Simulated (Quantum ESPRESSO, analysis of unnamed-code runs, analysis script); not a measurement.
**Na_Al in AlN (P6_3mc): levels and formation energies (Quantum ESPRESSO)**

At which Fermi levels does Na_Al in AlN (P6_3mc) change its charge? Model: a cell of 72 host atoms with 1 Al taken out and 1 Na put in.

Calculated with Quantum ESPRESSO 7.5; Quantum ESPRESSO plane-wave DFT, PBEsol, GBRV 1.5 PBEsol potentials.

## (1) The starting structure

The cell holds 72 atoms: 35 Al, 36 N and 1 Na. Cell: a = 9.345 Å, b = 9.345 Å, c = 9.978 Å, α = 90.0°, β = 90.0°, γ = 120.0°. It derives from AlN (space group P6_3mc). Nearest the centre at fractional (0.444, 0.556, 0.500): Na34 at 0.00 Å, N11 at 1.89 Å, N43 at 1.89 Å, N35 at 1.89 Å, N40 at 1.90 Å, Al9 at 3.08 Å, Al13 at 3.08 Å, Al41 at 3.08 Å.

Coordinates:

```xyz
72
Lattice="9.3450 0.0000 0.0000 -4.6725 8.0930 0.0000 0.0000 0.0000 9.9778" Properties=species:S:1:pos:R:3 pbc="T T T"
Al    1.5575    0.8992    2.4901
Al    0.0000    1.7984    4.9845
N     1.5575    0.8992    4.3946
N     0.0000    1.7984    1.9002
Al    1.5575    0.8992    7.4790
Al    0.0000    1.7984    9.9734
N     1.5575    0.8992    9.3835
N     0.0000    1.7984    6.8891
Al    0.0000    3.5969    2.4901
Al   -1.5575    4.4961    4.9845
N     0.0000    3.5969    4.3946
N    -1.5575    4.4961    1.9002
Al    0.0000    3.5969    7.4790
Al   -1.5575    4.4961    9.9734
N     0.0000    3.5969    9.3835
N    -1.5575    4.4961    6.8891
Al   -1.5575    6.2945    2.4901
Al   -3.1150    7.1938    4.9845
N    -1.5575    6.2945    4.3946
N    -3.1150    7.1938    1.9002
Al   -1.5575    6.2945    7.4790
Al   -3.1150    7.1938    9.9734
N    -1.5575    6.2945    9.3835
N    -3.1150    7.1938    6.8891
Al    4.6725    0.8992    2.4901
Al    3.1150    1.7984    4.9845
N     4.6725    0.8992    4.3946
N     3.1150    1.7984    1.9002
Al    4.6725    0.8992    7.4790
Al    3.1150    1.7984    9.9734
N     4.6725    0.8992    9.3835
N     3.1150    1.7984    6.8891
Al    3.1150    3.5969    2.4901
Na    1.5575    4.4961    4.9845
N     3.1150    3.5969    4.3946
N     1.5575    4.4961    1.9002
Al    3.1150    3.5969    7.4790
Al    1.5575    4.4961    9.9734
N     3.1150    3.5969    9.3835
N     1.5575    4.4961    6.8891
Al    1.5575    6.2945    2.4901
Al    0.0000    7.1938    4.9845
N     1.5575    6.2945    4.3946
N     0.0000    7.1938    1.9002
Al    1.5575    6.2945    7.4790
Al    0.0000    7.1938    9.9734
N     1.5575    6.2945    9.3835
N     0.0000    7.1938    6.8891
Al    7.7875    0.8992    2.4901
Al    6.2300    1.7984    4.9845
N     7.7875    0.8992    4.3946
N     6.2300    1.7984    1.9002
Al    7.7875    0.8992    7.4790
Al    6.2300    1.7984    9.9734
N     7.7875    0.8992    9.3835
N     6.2300    1.7984    6.8891
Al    6.2300    3.5969    2.4901
Al    4.6725    4.4961    4.9845
N     6.2300    3.5969    4.3946
N     4.6725    4.4961    1.9002
Al    6.2300    3.5969    7.4790
Al    4.6725    4.4961    9.9734
N     6.2300    3.5969    9.3835
N     4.6725    4.4961    6.8891
Al    4.6725    6.2945    2.4901
Al    3.1150    7.1938    4.9845
N     4.6725    6.2945    4.3946
N     3.1150    7.1938    1.9002
Al    4.6725    6.2945    7.4790
Al    3.1150    7.1938    9.9734
N     4.6725    6.2945    9.3835
N     3.1150    7.1938    6.8891
```

The host's dielectric constants go in as inputs: (4.51, 4.51, 4.73) along x, y and z for the electrons alone, (8.19, 8.19, 9.69) along x, y and z with the ions, from a response run on this crystal (DFPT, PBEsol, ph.x of Quantum ESPRESSO) at that run's own cell.

The cell's shortest repeat is 9.3 Å.

## (2) Quantum ESPRESSO: the charge states

Each charge needs its own total energy at its own relaxed structure. These runs start from structures relaxed at a lower cutoff in the same cell. A uniform background keeps charged cells neutral.

Method: Quantum ESPRESSO plane-wave DFT, PBEsol, GBRV 1.5 PBEsol potentials. One state in full; the table below says how the others differ.

pw.in

```
&CONTROL
  calculation = 'relax'
  prefix = 'pwscf'
  outdir = './tmp'
  pseudo_dir = './pseudo'
  tprnfor = .true.
  disk_io = 'low'
  nstep = 70
  forc_conv_thr = 0.00097
  etot_conv_thr = 0.0001
/
&SYSTEM
  ibrav = 0
  nat = 72
  ntyp = 3
  ecutwfc = 40
  ecutrho = 324
  nbnd = 152
  occupations = 'fixed'
  tot_charge = -2
  nosym = .true.
/
&ELECTRONS
  conv_thr = 7d-08
  electron_maxstep = 100
  mixing_beta = 0.5
/
&IONS
  ion_dynamics = 'bfgs'
/
ATOMIC_SPECIES
Al    26.9815 al_pbesol_v1.uspp.F.UPF
N     14.0070 n_pbesol_v1.2.uspp.F.UPF
Na    22.9898 na_pbesol_v1.5.uspp.F.UPF
CELL_PARAMETERS angstrom
   9.3449669907   -0.0000000009    0.0000000000
  -4.6724836458    8.0929788935    0.0000000000
   0.0000000000    0.0000000000    9.9778323650
ATOMIC_POSITIONS crystal
Al     0.2223525372    0.1115715114    0.2504481197
Al     0.1106581471    0.2243471860    0.4984083588
[... 6 atom lines left out ...]
Al     0.2207283987    0.4436754435    0.2491066630
[... 1 atom line left out ...]
N      0.1927634198    0.4298897691    0.4302857694
[... 1 atom line left out ...]
Al     0.2228380111    0.4448015721    0.7525232954
[... 19 atom lines left out ...]
Al     0.5562328859    0.4439171569    0.2491799944
Na     0.4437069949    0.5556671950    0.5005200955
N      0.5691204876    0.4307915010    0.4305123237
[... 1 atom line left out ...]
Al     0.5551881527    0.4449419252    0.7523757534
[... 2 atom lines left out ...]
N      0.4444722609    0.5554556373    0.7207915821
Al     0.5558887800    0.7789694457    0.2492313735
[... 1 atom line left out ...]
N      0.5697390796    0.8066176482    0.4304451048
[... 1 atom line left out ...]
Al     0.5551723656    0.7771335060    0.7523834187
[... 12 atom lines left out ...]
Al     0.7751983480    0.5529531764    0.4984384563
[... 13 atom lines left out ...]
N      0.7778312500    0.8886968493    0.6910544901
K_POINTS crystal
1
0.25 0.25 0.25 1.0
```

pp_potential.in

```
&INPUTPP
  prefix = 'pwscf'
  outdir = './tmp'
  filplot = 'potential.dat'
  plot_num = 11
/
&PLOT
  nfile = 1
  filepp(1) = 'potential.dat'
  iflag = 3
  output_format = 6
  fileout = 'potential.cube'
/
```

Run with:

```
$ OMP_NUM_THREADS=1 mpirun -n 4 pw.x -in pw.in > pw.out
$ OMP_NUM_THREADS=1 mpirun -n 4 pp.x -in pp_potential.in > pp_potential.out
```

What it wrote:

```text
[shortened: banners, details of potentials and solvers, and blank lines are left out]
     one sub-group per band group will be used
     scalapack distributed-memory algorithm (size of sub-group:  2*  2 procs)
     bravais-lattice index     =            0
     lattice parameter (alat)  =      17.6594  a.u.
     unit-cell volume          =    5092.3587 (a.u.)^3
     number of atoms/cell      =           72
     number of atomic types    =            3
     number of electrons       =       296.00
     number of Kohn-Sham states=          152
     kinetic-energy cutoff     =      40.0000  Ry
     charge density cutoff     =     324.0000  Ry
     scf convergence threshold =      7.0E-08
     mixing beta               =       0.5000
     number of iterations used =            8  plain     mixing
     energy convergence thresh.=      1.0E-04
     force convergence thresh. =      9.7E-04
     Exchange-correlation= SLA  PW   PSX  PSC
                           (   1   4  10   8   0   0   0)
     nstep                     =           70
     crystal axes: (cart. coord. in units of alat)
               a(1) = (   1.000000  -0.000000   0.000000 )
               a(2) = (  -0.500000   0.866025   0.000000 )
               a(3) = (   0.000000   0.000000   1.067723 )
     PseudoPot. # 1 for Al read from file:
     al_pbesol_v1.uspp.F.UPF
     Pseudo is Ultrasoft + core correction, Zval =  3.0
[...]
PseudoPot. # 2 for N  read from file:
     n_pbesol_v1.2.uspp.F.UPF
     Pseudo is Ultrasoft + core correction, Zval =  5.0
     PseudoPot. # 3 for Na read from file:
     na_pbesol_v1.5.uspp.F.UPF
     Pseudo is Ultrasoft, Zval =  9.0
[...]
k = 0.2500 0.4330 0.2341 ( 21770 PWs)   bands (ev):
   -40.6018 -12.8121 -12.8106 -12.8052  -8.0407  -7.7512  -7.6311  -7.5407
[...]
highest occupied, lowest unoccupied level (ev):     7.7698   12.0188
!    total energy              =   -1057.90095391 Ry
     estimated scf accuracy    <          8.5E-09 Ry
[...]
convergence has been achieved in  13 iterations
     Forces acting on atoms (cartesian axes, Ry/au):
     atom    1 type  1   force =     0.00017289    0.00025853   -0.00014928
[...]
Total force =     0.004320     Total SCF correction =     0.000068
[...]
number of scf cycles    =   1
     number of bfgs steps    =   0
     energy             new  =   -1057.9009539095 Ry
     new trust radius        =       0.0015945694 bohr
[...]
ATOMIC_POSITIONS (crystal)
Al               0.2223707797        0.1115884157        0.2504402024
[...]
Self-consistent Calculation
[...]
k = 0.2500 0.4330 0.2341 ( 21770 PWs)   bands (ev):
   -40.6033 -12.8134 -12.8121 -12.8067  -8.0406  -7.7515  -7.6306  -7.5409
[...]
highest occupied, lowest unoccupied level (ev):     7.7681   12.0192
!    total energy              =   -1057.90101068 Ry
[...]
convergence has been achieved in   6 iterations
     Forces acting on atoms (cartesian axes, Ry/au):
     atom    1 type  1   force =     0.00000283   -0.00015767   -0.00010580
[...]
Total force =     0.002118     Total SCF correction =     0.000037
[...]
bfgs converged in   5 scf cycles and   4 bfgs steps
[...]
End of BFGS Geometry Optimization
     Final energy             =   -1057.9010106792 Ry
[...]
ATOMIC_POSITIONS (crystal)
Al               0.2224200068        0.1116209475        0.2503941435
[...]
JOB DONE.
```

It took 3.8 min on 4 MPI ranks of Arm Neoverse V1, shared host; peak memory 1.8 GiB; 15 min of CPU time.

The runs, on 4 MPI ranks of Arm Neoverse V1, shared host:

```
charge  moment held (μB)                k-points   occupations    outcome  force calls  largest force component (eV/Å)     time
    −2           no spin  one point at (¼, ¼, ¼)         fixed  converged            5                           0.023  3.8 min
     0           no spin  one point at (¼, ¼, ¼)  0.01 eV wide  converged            4                           0.024  4.5 min
    −1                 1  one point at (¼, ¼, ¼)  0.01 eV wide  converged            2                           0.024  4.9 min
     0                 2  one point at (¼, ¼, ¼)         fixed  converged            7                           0.023   14 min
```

## (3) Corrections and levels

A charged cell interacts with its periodic copies and the background. The energy of a point charge, screened by the host's static dielectric constant, removes the leading part. The potential at far atoms (Gaussian weight of 0.7 Å), less the host's and less the model's, gives a shift, which enters times the charge.

The host is the defect-free supercell at the same k-points; band edges come from the unit cell, dense mesh. Chemical potentials: Al (fcc), N (N2 molecule) and Na (bcc), in the same program.

Quantum ESPRESSO, by state, in eV:

```
charge  moment (μB)  energy over the host, electrons at the valence top  point-charge term  shift at far sites  its spread  correction
    −2            0                                            -1195.62              1.044              -0.042       0.050       1.127
     0            0                                            -1196.44              0.000              -0.126       0.030       0.000
    −1            1                                            -1196.27              0.261              -0.076       0.032       0.337
     0            2                                            -1196.75              0.000              -0.117       0.032       0.000
```

Potentials at atomic sites for charge −2, some of the atoms:

```
atom  distance from the model charge, at the starting site (Å)  potential less the host's (eV)  point-charge model (eV)
 N35                                                     2.132                           1.789                    0.531
Al33                                                     3.083                           0.200                    0.138
Al58                                                     3.104                           0.145                    0.105
Al10                                                     3.109                           0.144                    0.104
 N48                                                     3.652                          -0.140                   -0.018
 N64                                                     3.656                          -0.141                   -0.019
 Al1                                                     4.369                          -0.207                   -0.127
  N4                                                     4.413                          -0.119                   -0.132
 N51                                                     4.790                          -0.055                   -0.093
Al49                                                     5.357                          -0.159                   -0.170
Al53                                                     5.366                          -0.284                   -0.171
 N23                                                     5.678                          -0.282                   -0.223
Al62                                                     5.884                          -0.271                   -0.208
 N20                                                     6.214                          -0.211                   -0.219
Al22                                                     7.346                          -0.351                   -0.260
```

Levels between the charges obtained, the lowest state of each, in eV from the valence top:

```
  level  corrected  uncorrected
 (0/−1)      0.811        0.475
(−1/−2)      1.444        0.654
```

Limit set by the element alone; other compounds of these elements are not counted. Chemical potentials from the elements' reference states: Al 0.00 eV, N -2.98 eV, Na 0.00 eV. Formation energy by charge state (Al-rich; gap 4.08 eV):

```
charge  at valence top (eV)  at conduction bottom (eV)  correction included (eV)
     0                 7.35                       7.35                      0.00
    −1                 8.16                       4.09                      0.34
    −2                 9.61                       1.46                      1.13
```

```csv
Fermi level (eV),lowest formation energy (eV)
0.00,7.35
0.37,7.35
0.74,7.35
1.11,7.05
1.48,6.65
1.85,5.91
2.22,5.16
2.59,4.42
2.96,3.68
3.33,2.94
3.71,2.20
4.08,1.46
```

Limit set by the element alone; other compounds of these elements are not counted. Chemical potentials from the elements' reference states: N 0.00 eV, Al -2.98 eV, Na 0.00 eV. Formation energy by charge state (N-rich; gap 4.08 eV):

```
charge  at valence top (eV)  at conduction bottom (eV)  correction included (eV)
     0                 4.37                       4.37                      0.00
    −1                 5.18                       1.11                      0.34
    −2                 6.62                      -1.53                      1.13
```

```tsv
Fermi level (eV)	lowest formation energy (eV)
0.00	4.37
0.37	4.37
0.74	4.37
1.11	4.07
1.48	3.66
1.85	2.92
2.22	2.18
2.59	1.44
2.96	0.70
3.33	-0.05
3.71	-0.79
4.08	-1.53
```

## (4) Outcome

```
gap of the host                                                                                             : 4.08 eV
level (0/minus 1)                                                                                           : 0.81 eV above the valence top
level (minus 1/minus 2)                                                                                     : 1.44 eV above the valence top
formation energy at charge 0, Fermi level at the valence top, the exchanged atoms from their elements       : 7.35 eV
formation energy at charge minus 1, Fermi level at the valence top, the exchanged atoms from their elements : 8.16 eV
formation energy at charge minus 2, Fermi level at the valence top, the exchanged atoms from their elements : 9.61 eV
```

What this shows: With Quantum ESPRESSO, Na_Al has (0/−1) at 0.81 and (−1/−2) at 1.44 eV above the valence top, in a gap of 4.08 eV (charges −2 to 0 were run). The largest correction, 1.127 eV at charge −2, is 1.044 eV from the point charge and 0.083 eV from the shift. At this k-point the host supercell misses the unit cell's energy on a dense mesh by 0.016 eV an atom, so the levels may move on a mesh. Under N-rich conditions the lowest formation energy of the charges run is negative for Fermi levels from 3.31 to 4.08 eV. The foreign element is taken from its own standard phase; compounds that it forms with the host's elements would lower its chemical potential, for oxides and fluorides by several eV, and raise these energies as much. Where the chemical potentials rest on the N2 molecule, as in the limit rich in that element, it is taken at 0 K, with no correction of the binding and no zero-point energy. Keep in mind: one k-point off the zone centre stands for the whole zone; PBEsol makes the gap too small and tends to spread out bound carriers.

[Logs are printed without paths, hosts, clocks, repeated set-up lines and the standing remarks that a program may print on its own settings, such as how far it seeks lower states.]

[Hosts, paths, dates, database ids (printed as entryN), source tags and the programs' standing remarks are cut or masked in the printed files.]

[Where a table of states has a column of steps, it counts the stored structures, which are thinned; the runs took as many ionic steps or more.]

[For some hosts the program warned that the k-mesh of the response run may be too coarse for force constants and the static dielectric constant; such warnings are not shown here.]
